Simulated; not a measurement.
# Strain and the band edges of MoS2

Aim: how do the band edges of MoS2 move and split under small strains? The cell was relaxed beforehand at this level; its volume lies 1.1 % over that of the starting entry.

Calculated with an electronic-structure code; DFT PBEsol, scalar-relativistic, plane waves, PAW; PAW set soft_1.

### 1. Starting point

The structure is trigonal, space group R3m (No. 160). Conventional cell: a = 3.143 Å, b = 3.143 Å, c = 18.847 Å, α = 90.00°, β = 90.00°, γ = 120.00°. Nearest to Mo lie 6 S at 2.39 Å. Nearest to S lie 3 Mo at 2.39 Å. Nearest to S lie 3 Mo at 2.39 Å. Farther neighbours and most contacts between anions are not listed.

As a file:

```cif
data_structure
_symmetry_space_group_name_H-M 'R3m:H'
_symmetry_Int_Tables_number 160
_cell_length_a 3.1432
_cell_length_b 3.1432
_cell_length_c 18.8465
_cell_angle_alpha 90.000
_cell_angle_beta 90.000
_cell_angle_gamma 120.000
_cell_volume 161.25
loop_
_atom_site_label
_atom_site_type_symbol
_atom_site_symmetry_multiplicity
_atom_site_Wyckoff_symbol
_atom_site_fract_x
_atom_site_fract_y
_atom_site_fract_z
_atom_site_occupancy
Mo1 Mo 3 a 0.66667 0.33333 0.33323 1
S1 S 3 a 0.66667 0.33333 0.08256 1
S2 S 3 a 0.33333 0.66667 0.25054 1
```

### 2. Tighter thresholds

The runs that follow take small differences, which need a base closer to rest than an ordinary relaxation gives.

input.yaml

```yaml
crystal:
  lattice:
    - [1.5715978785, 0.9073624582, 6.2821694832]
    - [-1.5715978785, 0.9073624582, 6.2821694832]
    - [0.0, -1.8147249164, 6.2821694832]
  atoms:
    - { symbol: Mo, position: [0.0001013984, 0.0001013984, 0.0001013984] }
    - { symbol: S, position: [0.2507737241, 0.2507737241, 0.2507737241] }
    - { symbol: S, position: [0.4161248774, 0.4161248774, 0.4161248774] }
kpoints:
  mp_grid: { grid: [9, 9, 9] }
hamiltonian:
  xc: pbesol
  pseudopotentials: { kind: paw, paw: { folder: soft_1 }, xc_functional: pbe }
scf:
  occupations: { method: fixed }
output:
  forces: true
  stress: true
  eigenvalues: true
relax:
  adjacent_minimum: "off"
  f_tol: 0.001
  max_steps: 60
  cell: { stress_tol: 0.01 }
```

Started as:

```console
$ dft run input.yaml --threads 8 --pin off --max-ram 16384MiB --backend cpu --events-out ev --progress --plain --runs-dir out
```

Numbers of over 12 decimals in the logs are rounded to 6 here.

The log of the run:

```text
[...]
cell:  # Å, volume = 53.7506 Å³
    - [1.571598, 0.907362, 6.2821694832]
    - [-1.571598, 0.907362, 6.2821694832]
    - [0.0, -1.814725, 6.2821694832]
  atoms:
    - { symbol: Mo, position: [0.0001013984, 0.0001013984, 0.0001013984] }
    - { symbol: S, position: [0.2507737241, 0.2507737241, 0.2507737241] }
    - { symbol: S, position: [0.416125, 0.416125, 0.416125] }
[key lines of the parts left out:]
SCF converged after 10 iterations
Free energy (F): -6670.200001 eV
Fermi energy:    10.656474 eV
P = ⅓ Tr σ = 0.0020 GPa (0.020 kbar)
```

Wall time 2.7 s (8 threads of Arm Neoverse V2, shared host); peak memory 0.48 GiB; 19 s of CPU time.

Little changed from the start: no atom moved by 0.005 Å and no cell edge by 0.1 %.

This step gave:

| Quantity | Value |
| --- | --- |
| free energy | -6670.2000 eV |
| pressure | 0.001951 GPa |
| energy per atom | -2223.4000 eV |
| volume per atom | 17.92 Å³/atom |
| VBM k | 0.4444, 0.4444, 0.4444 |
| CBM k | 0, 0.1111, -0.2222 |
| gap on the ground-state mesh | 1.102 eV |
| direct gap on the ground-state mesh | 1.795 eV |

### 3. Curvature at the band edges

The curvature is taken from levels at small steps around each extremum, in 13 directions and at two step lengths.

input.yaml, the sections that differ from step 2:

```yaml
scf:
  occupations: { method: gaussian, width: 0.01 }
  n_extra_bands: 9
output:
  eigenvalues: true
  eigenstates:
    kpoints:
      - [0.0, 0.180023213, -0.180023213]
      - [0.002001021, 0.178022193, -0.180023213]
      - [0.00115529, 0.181178503, -0.182333793]
      - [0.007998707, 0.18802192, -0.172024506]
      - [0.002231848, 0.179425191, -0.18165704]
      - [0.000598022, 0.177791365, -0.178389387]
      - [0.007070875, 0.184264218, -0.174367273]
      - [-0.004241004, 0.172952338, -0.185679153]
      [... 151 more points cut here ...]
checkpoint:
  read: start.run
  write: ck
  compress: false
  write_wavefunctions: false
  write_every: 100000
# crystal, kpoints, hamiltonian: as in step 2
# relax: removed
```

The log of the run:

```text
Warning: checkpoint.read: basis.xc_grid differs: saved 2, current 1 (points along each axis for each point of the dense box; where the key is left out runs that use forces, runs that use the stress, dielectric runs by a finite field, finite-displacement phonons, runs of phonons.displacement_patterns under a GGA or a meta-GGA, phonons by method: dfpt, dielectric runs by the response, runs on support functions, runs on [...]
[...]
--- Band table (eV; the first three rows and the last of 85) ---
  k-point 0: bands = [... 9 lower, 8.5753, 8.5753, 9.3500, 9.5153, 12.8944, 12.8944, 13.2626, 13.2626, ... 5 higher]
  k-point 1: bands = [... 9 lower, 7.8737, 8.2804, 9.4501, 9.6929, 12.6572, 12.7919, 13.0537, 13.2109, ... 5 higher]
  k-point 2: bands = [... 9 lower, 7.6837, 8.1709, 9.2036, 9.3618, 11.9958, 12.6714, 13.1940, 13.7740, ... 5 higher]
  k-point 84: bands = [... 9 lower, 7.6244, 8.3045, 8.7051, 10.3620, 12.7260, 12.9382, 12.9449, 13.2958, ... 5 higher]
[key lines of the parts left out:]
SCF converged after 3 iterations
Free energy (F): -6670.200028 eV
Fermi energy:    11.207182 eV
```

Run time: 2.7 s. Hardware: 8 threads; peak memory 0.49 GiB.

This step gave:

| Item | Value |
| --- | --- |
| gap | 0.988 eV |
| least direct gap at the extrema | 2.299 eV |

Principal masses from central differences at 0.008 and 0.03 1/Å; none where several bands meet, where no mass tensor could be fitted or where the gap at the point is too small for a parabola; further search points (duplicates, points on the flank of a listed extremum, points without a mass tensor) are left out. Band extrema:

| band | point | k1 | k2 | k3 | valleys in the zone | degeneracy | E - E_VBM (eV) | direct gap there (eV) | m1 (m_e) | m2 (m_e) | m3 (m_e) | DOS mass of one valley (m_e) | conductivity mass (m_e) | non-parabolicity (1/eV) |
| --- | --- | --- | --- | --- | --- | --- | --- | --- | --- | --- | --- | --- | --- | --- |
| conduction | (0,0.18,-0.18) | 0 | 0.18 | -0.18 | 6 | 1 | 0.988 | 2.401 | 0.538 | 0.609 | 0.792 | 0.638 | 0.63 | - |
| valence | T | -0.5 | -0.5 | -0.5 | 1 | 1 | 0 | 2.299 | 0.818 | 0.847 | 0.847 | 0.837 | 0.837 | - |

The refined gap is 0.988 eV, 114 meV under the value on the ground-state mesh, which misses an extremum.

### 4. Strained cell: uniform, +0.5 %

Uniform scaling of the cell gives the volume potentials and the stiffness against it.

The cell differs from the one that the last finished run ended in (a 6.539 → 6.572 Å, b 6.539 → 6.572 Å, c 6.539 → 6.572 Å).

input.yaml

```yaml
crystal:
  lattice:
    - [1.5794558679, 0.9118992705, 6.3135803306]
    - [-1.5794558679, 0.9118992705, 6.3135803306]
    - [0.0, -1.823798541, 6.3135803306]
  atoms:
    - { symbol: Mo, position: [0.0001013984, 0.0001013984, 0.0001013984] }
    - { symbol: S, position: [0.2507737241, 0.2507737241, 0.2507737241] }
    - { symbol: S, position: [0.4161248774, 0.4161248774, 0.4161248774] }
kpoints:
  mp_grid: { grid: [6, 6, 6] }
hamiltonian:
  xc: pbesol
  pseudopotentials: { kind: paw, paw: { folder: soft_1 }, xc_functional: pbe }
scf:
  occupations: { method: gaussian, width: 0.01 }
  n_extra_bands: 6
output:
  forces: true
  stress: true
  eigenvalues: true
  eigenstates:
    kpoints:
      - [0.0, -0.180023213, 0.180023213]
      - [-0.180023213, 0.0, 0.180023213]
      - [-0.180023213, 0.180023213, 0.0]
      - [-0.164569975, 0.5, 0.164569975]
      - [-0.164569975, 0.164569975, 0.5]
      - [0.5, -0.164569975, 0.164569975]
      - [0.5, 0.5, 0.5]
  write_potential: true
  volumetric_format: npy
relax:
  adjacent_minimum: "off"
  f_tol: 0.002
  max_steps: 30
```

The log of the run:

```text
[...]
k-point 31: bands = [... 9 lower, 7.1629, 8.3247, 8.3247, 10.4519, 12.6930, 12.6930, 12.9005, 12.9005, ... 2 higher]
--- Relaxed structure (4 steps of the walk, 4 accepted, 0 SCFs on fresh bases) ---
  F+E_penalty+E_count = -6670.19704502 eV   max|allowed force component| = 3.823e-4 eV/Å
  atoms:
    - { symbol: Mo, position: [0.000102639, 0.000102639, 0.000102639] }
    - { symbol: S, position: [0.251443, 0.251443, 0.251443] }
    - { symbol: S, position: [0.415454, 0.415454, 0.415454] }
[key lines of the parts left out:]
SCF converged after 4 iterations
Free energy (F): -6670.197045 eV
Fermi energy:    10.962687 eV
P = ⅓ Tr σ = -0.9978 GPa (-9.978 kbar)
```

It took 2.2 s on 8 threads; peak memory 0.42 GiB.

The steps of the relaxation:

| step | energy less that of the first step (eV) | largest force component (eV/Å) |
| --- | --- | --- |
| 1 | 0.0000 | 0.2424 |
| 2 | -0.0025 | 0.1096 |
| 3 | -0.0031 | 0.0004 |
| 4 | -0.0031 | 0.0004 |

Forces are held to the 6 operations that the run works with; a distortion that breaks them can't arise in this run.

The atoms that moved most (Å):

| atom | dx | dy | dz | length |
| --- | --- | --- | --- | --- |
| S3 | 0.000 | 0.000 | -0.013 | 0.013 |
| S2 | 0.000 | 0.000 | 0.013 | 0.013 |

Final coordinates:

```xyz
3
Lattice="1.5795 0.9119 6.3136 -1.5795 0.9119 6.3136 0.0000 -1.8238 6.3136" Properties=species:S:1:pos:R:3 pbc="T T T"
Mo    0.0000    0.0000    0.0019
S     0.0000    0.0000    4.7625
S     0.0000    0.0000    7.8690
```

From the run's Fermi level; bands 1 to 13 are filled. Levels at the listed points:

| k1 | k2 | k3 | band 11 (eV) | band 12 (eV) | band 13 (eV) | band 14 (eV) | band 15 (eV) | band 16 (eV) |
| --- | --- | --- | --- | --- | --- | --- | --- | --- |
| 0 | -0.18 | 0.18 | -3.191 | -2.062 | -1.94 | 0.4956 | 1.412 | 1.894 |
| -0.18 | 0 | 0.18 | -3.191 | -2.062 | -1.94 | 0.4956 | 1.412 | 1.894 |
| -0.18 | 0.18 | 0 | -3.191 | -2.062 | -1.94 | 0.4956 | 1.412 | 1.894 |
| -0.1646 | 0.5 | 0.1646 | -4.069 | -3.284 | -1.154 | 0.5823 | 1.843 | 2.544 |
| -0.1646 | 0.1646 | 0.5 | -4.069 | -3.284 | -1.154 | 0.5823 | 1.843 | 2.544 |
| 0.5 | -0.1646 | 0.1646 | -4.069 | -3.284 | -1.154 | 0.5823 | 1.843 | 2.544 |
| 0.5 | 0.5 | 0.5 | -2.638 | -2.638 | -0.5107 | 1.73 | 1.73 | 1.938 |

The pressure is -1.00 GPa.

### 5. Strained cell: uniform, -0.5 %

The same strain reversed: the difference of the two runs gives the linear term.

The cell differs from the one that the last finished run ended in (a 6.572 → 6.506 Å, b 6.572 → 6.506 Å, c 6.572 → 6.506 Å).

Changes to input.yaml since step 4:

```diff
@@ -2,5 +2,5 @@
   lattice:
-    - [1.5794558679, 0.9118992705, 6.3135803306]
-    - [-1.5794558679, 0.9118992705, 6.3135803306]
-    - [0.0, -1.823798541, 6.3135803306]
+    - [1.5637398891, 0.9028256459, 6.2507586358]
+    - [-1.5637398891, 0.9028256459, 6.2507586358]
+    - [0.0, -1.8056512918, 6.2507586358]
   atoms:
```

The log of the run:

```text
[...]
Crystal: 3 atoms, lattice volume = 52.948 Å³
Basis set: ecut = 420 eV, 1017 PW (Γ), FFT grids on a1−a2, a2, −a2+a3, exchange–correlation on 48×90×48 points (8 copies of the dense FFT grid, shifted against one another)
Bands: 19, of which v1, the nominal top of the filled ones, is band 13 counted from 1 (12 counted from 0)
Symmetry: 6 space group operations
[...]
--- Relaxed structure (4 steps of the walk, 4 accepted, 0 SCFs on fresh bases) ---
  F+E_penalty+E_count = -6670.19721516 eV   max|allowed force component| = 2.998e-4 eV/Å
  atoms:
    - { symbol: Mo, position: [9.976631871165928e-5, 9.976631871165928e-5, 9.976631871165928e-5] }
    - { symbol: S, position: [0.250074, 0.250074, 0.250074] }
    - { symbol: S, position: [0.416826, 0.416826, 0.416826] }
[key lines of the parts left out:]
SCF converged after 4 iterations
Free energy (F): -6670.197215 eV
Fermi energy:    11.387479 eV
P = ⅓ Tr σ = 1.0144 GPa (10.144 kbar)
```

Elapsed: 2.1 s, on 8 threads; peak memory 0.41 GiB.

The steps of the relaxation:

| step | energy less that of the first step (eV) | largest force component (eV/Å) |
| --- | --- | --- |
| 1 | 0.0000 | 0.2634 |
| 2 | -0.0030 | 0.0950 |
| 3 | -0.0034 | 0.0003 |
| 4 | -0.0034 | 0.0003 |

The run keeps the 6 symmetry operations that it works with, so distortions that break them were not tested.

The atoms that moved most (Å):

| atom | dx | dy | dz | length |
| --- | --- | --- | --- | --- |
| S3 | 0.000 | 0.000 | 0.013 | 0.013 |
| S2 | 0.000 | 0.000 | -0.013 | 0.013 |

The relaxed structure:

```
Mo S
1.0
     1.56374    0.90283    6.25076
    -1.56374    0.90283    6.25076
     0.00000   -1.80565    6.25076
Mo S
1 2
Direct
  0.00010 0.00010 0.00010
  0.25007 0.25007 0.25007
  0.41683 0.41683 0.41683
```

From the run's Fermi level; bands 1 to 13 are filled. Levels at the listed points:

| k1 | k2 | k3 | band 11 (eV) | band 12 (eV) | band 13 (eV) | band 14 (eV) | band 15 (eV) | band 16 (eV) |
| --- | --- | --- | --- | --- | --- | --- | --- | --- |
| 0 | -0.18 | 0.18 | -3.12 | -2.04 | -1.887 | 0.4749 | 1.545 | 1.993 |
| -0.18 | 0 | 0.18 | -3.12 | -2.04 | -1.887 | 0.4749 | 1.545 | 1.993 |
| -0.18 | 0.18 | 0 | -3.12 | -2.04 | -1.887 | 0.4749 | 1.545 | 1.993 |
| -0.1646 | 0.5 | 0.1646 | -4.091 | -3.31 | -1.088 | 0.767 | 1.823 | 2.654 |
| -0.1646 | 0.1646 | 0.5 | -4.091 | -3.31 | -1.088 | 0.767 | 1.823 | 2.654 |
| 0.5 | -0.1646 | 0.1646 | -4.091 | -3.31 | -1.088 | 0.767 | 1.823 | 2.654 |
| 0.5 | 0.5 | 0.5 | -2.512 | -2.512 | -0.4948 | 1.864 | 1.864 | 2.032 |

The pressure is 1.01 GPa.

From the first step to the last the energy fell by 0.003 eV, and the largest move was 0.013 Å (S3 and 1 other atom alike).

### 6. Strained cell: along x, +0.5 %

A stretch along x gives the potentials and stresses for that axis.

Changes to input.yaml since step 5:

```diff
@@ -2,5 +2,5 @@
   lattice:
-    - [1.5637398891, 0.9028256459, 6.2507586358]
-    - [-1.5637398891, 0.9028256459, 6.2507586358]
-    - [0.0, -1.8056512918, 6.2507586358]
+    - [1.5794558679, 0.9073624582, 6.2821694832]
+    - [-1.5794558679, 0.9073624582, 6.2821694832]
+    - [0.0, -1.8147249164, 6.2821694832]
   atoms:
```

The log of the run:

```text
[...]
Crystal: 3 atoms, lattice volume = 54.019 Å³
Basis set: ecut = 420 eV, 1029 PW (Γ), FFT grids on a1−a2, a2, −a2+a3, exchange–correlation on 48×90×48 points (8 copies of the dense FFT grid, shifted against one another)
Bands: 19, of which v1, the nominal top of the filled ones, is band 13 counted from 1 (12 counted from 0)
Symmetry: 2 space group operations
[...]
k-point 67: bands = [... 9 lower, 7.3613, 8.4836, 8.5165, 10.6106, 12.8569, 12.8857, 13.0436, 13.0891, ... 2 higher]
--- Relaxed structure (4 steps of the walk, 4 accepted, 0 SCFs on fresh bases) ---
  F+E_penalty+E_count = -6670.19869028 eV   max|allowed force component| = 1.529e-3 eV/Å
  atoms:
    - { symbol: Mo, position: [-9.006959876222857e-5, -9.006959876222857e-5, 0.000485089] }
    - { symbol: S, position: [0.250991, 0.250991, 0.250726] }
    - { symbol: S, position: [0.416099, 0.416099, 0.415789] }
[key lines of the parts left out:]
SCF converged after 4 iterations
Free energy (F): -6670.198690 eV
Fermi energy:    11.111046 eV
P = ⅓ Tr σ = -0.4924 GPa (-4.924 kbar)
```

Run time: 3.6 s. Hardware: 8 threads; peak memory 0.47 GiB.

No atom moved by 0.005 Å in the relaxation.

From the run's Fermi level; bands 1 to 13 are filled. Levels at the listed points:

| k1 | k2 | k3 | band 11 (eV) | band 12 (eV) | band 13 (eV) | band 14 (eV) | band 15 (eV) | band 16 (eV) |
| --- | --- | --- | --- | --- | --- | --- | --- | --- |
| 0 | -0.18 | 0.18 | -3.171 | -2.058 | -1.937 | 0.4835 | 1.45 | 1.909 |
| -0.18 | 0 | 0.18 | -3.171 | -2.058 | -1.937 | 0.4835 | 1.45 | 1.909 |
| -0.18 | 0.18 | 0 | -3.187 | -2.064 | -1.918 | 0.4863 | 1.426 | 1.936 |
| -0.1646 | 0.5 | 0.1646 | -4.079 | -3.291 | -1.14 | 0.624 | 1.831 | 2.567 |
| -0.1646 | 0.1646 | 0.5 | -4.078 | -3.298 | -1.143 | 0.6243 | 1.834 | 2.575 |
| 0.5 | -0.1646 | 0.1646 | -4.079 | -3.291 | -1.14 | 0.624 | 1.831 | 2.567 |
| 0.5 | 0.5 | 0.5 | -2.627 | -2.595 | -0.5005 | 1.746 | 1.775 | 1.933 |

### 7. Strained cell: along x, -0.5 %

The opposite sign, so that central differences cancel the even orders.

Changes to input.yaml since step 6:

```diff
@@ -2,4 +2,4 @@
   lattice:
-    - [1.5794558679, 0.9073624582, 6.2821694832]
-    - [-1.5794558679, 0.9073624582, 6.2821694832]
+    - [1.5637398891, 0.9073624582, 6.2821694832]
+    - [-1.5637398891, 0.9073624582, 6.2821694832]
     - [0.0, -1.8147249164, 6.2821694832]
```

The log of the run:

```text
[...]
Crystal: 3 atoms, lattice volume = 53.482 Å³
Basis set: ecut = 420 eV, 1029 PW (Γ), FFT grids on a1−a2, a2, −a2+a3, exchange–correlation on 48×90×48 points (8 copies of the dense FFT grid, shifted against one another)
Bands: 19, of which v1, the nominal top of the filled ones, is band 13 counted from 1 (12 counted from 0)
Symmetry: 2 space group operations
[...]
k-point 67: bands = [... 9 lower, 7.5501, 8.6786, 8.7128, 10.7290, 13.0537, 13.0836, 13.2257, 13.2727, ... 2 higher]
--- Relaxed structure (4 steps of the walk, 4 accepted, 0 SCFs on fresh bases) ---
  F+E_penalty+E_count = -6670.19874650 eV   max|allowed force component| = 1.650e-3 eV/Å
  atoms:
    - { symbol: Mo, position: [0.00029231, 0.00029231, -0.00028142] }
    - { symbol: S, position: [0.250533, 0.250533, 0.250796] }
    - { symbol: S, position: [0.416175, 0.416175, 0.416485] }
[key lines of the parts left out:]
SCF converged after 4 iterations
Free energy (F): -6670.198747 eV
Fermi energy:    11.233939 eV
P = ⅓ Tr σ = 0.4588 GPa (4.588 kbar)
```

Elapsed: 3.5 s, on 8 threads; peak memory 0.46 GiB; 25 s of CPU time.

No atom moved by 0.005 Å in the relaxation.

From the run's Fermi level; bands 1 to 13 are filled. Levels at the listed points:

| k1 | k2 | k3 | band 11 (eV) | band 12 (eV) | band 13 (eV) | band 14 (eV) | band 15 (eV) | band 16 (eV) |
| --- | --- | --- | --- | --- | --- | --- | --- | --- |
| 0 | -0.18 | 0.18 | -3.138 | -2.044 | -1.89 | 0.4893 | 1.508 | 1.98 |
| -0.18 | 0 | 0.18 | -3.138 | -2.044 | -1.89 | 0.4893 | 1.508 | 1.98 |
| -0.18 | 0.18 | 0 | -3.121 | -2.038 | -1.909 | 0.4864 | 1.531 | 1.953 |
| -0.1646 | 0.5 | 0.1646 | -4.079 | -3.301 | -1.1 | 0.7262 | 1.837 | 2.634 |
| -0.1646 | 0.1646 | 0.5 | -4.08 | -3.295 | -1.097 | 0.726 | 1.835 | 2.625 |
| 0.5 | -0.1646 | 0.1646 | -4.079 | -3.301 | -1.1 | 0.7262 | 1.837 | 2.634 |
| 0.5 | 0.5 | 0.5 | -2.555 | -2.521 | -0.505 | 1.82 | 1.85 | 1.992 |

### 8. Strained cell: along z, +0.5 %

A stretch along z gives the potentials and stresses for that axis.

Changes to input.yaml since step 7:

```diff
@@ -2,5 +2,5 @@
   lattice:
-    - [1.5637398891, 0.9073624582, 6.2821694832]
-    - [-1.5637398891, 0.9073624582, 6.2821694832]
-    - [0.0, -1.8147249164, 6.2821694832]
+    - [1.5715978785, 0.9073624582, 6.3135803306]
+    - [-1.5715978785, 0.9073624582, 6.3135803306]
+    - [0.0, -1.8147249164, 6.3135803306]
   atoms:
```

The log of the run:

```text
[...]
Crystal: 3 atoms, lattice volume = 54.019 Å³
Basis set: ecut = 420 eV, 1029 PW (Γ), FFT grids on a1−a2, a2, −a2+a3, exchange–correlation on 48×90×48 points (8 copies of the dense FFT grid, shifted against one another)
Bands: 19, of which v1, the nominal top of the filled ones, is band 13 counted from 1 (12 counted from 0)
Symmetry: 6 space group operations
[...]
k-point 31: bands = [... 9 lower, 7.3485, 8.5175, 8.5175, 10.5686, 12.8879, 12.8879, 13.0812, 13.0812, ... 2 higher]
--- Relaxed structure (4 steps of the walk, 4 accepted, 0 SCFs on fresh bases) ---
  F+E_penalty+E_count = -6670.19955929 eV   max|allowed force component| = 8.707e-5 eV/Å
  atoms:
    - { symbol: Mo, position: [0.000102193, 0.000102193, 0.000102193] }
    - { symbol: S, position: [0.251165, 0.251165, 0.251165] }
    - { symbol: S, position: [0.415733, 0.415733, 0.415733] }
[key lines of the parts left out:]
SCF converged after 3 iterations
Free energy (F): -6670.199559 eV
Fermi energy:    11.084486 eV
P = ⅓ Tr σ = -0.0718 GPa (-0.718 kbar)
```

The job ended after 2 s (8 threads; peak memory 0.41 GiB; 13 s of CPU time).

From the run's Fermi level; bands 1 to 13 are filled. Levels at the listed points:

| k1 | k2 | k3 | band 11 (eV) | band 12 (eV) | band 13 (eV) | band 14 (eV) | band 15 (eV) | band 16 (eV) |
| --- | --- | --- | --- | --- | --- | --- | --- | --- |
| 0 | -0.18 | 0.18 | -3.147 | -2.045 | -1.908 | 0.4996 | 1.485 | 1.947 |
| -0.18 | 0 | 0.18 | -3.147 | -2.045 | -1.908 | 0.4996 | 1.485 | 1.947 |
| -0.18 | 0.18 | 0 | -3.147 | -2.045 | -1.908 | 0.4996 | 1.485 | 1.947 |
| -0.1646 | 0.5 | 0.1646 | -4.069 | -3.29 | -1.113 | 0.6831 | 1.847 | 2.605 |
| -0.1646 | 0.1646 | 0.5 | -4.069 | -3.29 | -1.113 | 0.6831 | 1.847 | 2.605 |
| 0.5 | -0.1646 | 0.1646 | -4.069 | -3.29 | -1.113 | 0.6831 | 1.847 | 2.605 |
| 0.5 | 0.5 | 0.5 | -2.567 | -2.567 | -0.5159 | 1.804 | 1.804 | 1.997 |

The relaxation ends 0.4 meV an atom lower, with a largest force component of 8.7e-5 eV/Å.

(Part 1 of 2 ends here.)

[Launcher and loader lines and one remark on files are left out of these logs.]

[Logs are printed without paths, hosts, clocks, repeated set-up lines and the standing remarks that a program may print on its own settings, such as how far it seeks lower states.]

[Hosts, paths, dates, database ids (printed as entryN), source tags and the programs' standing remarks are cut or masked in the printed files.]
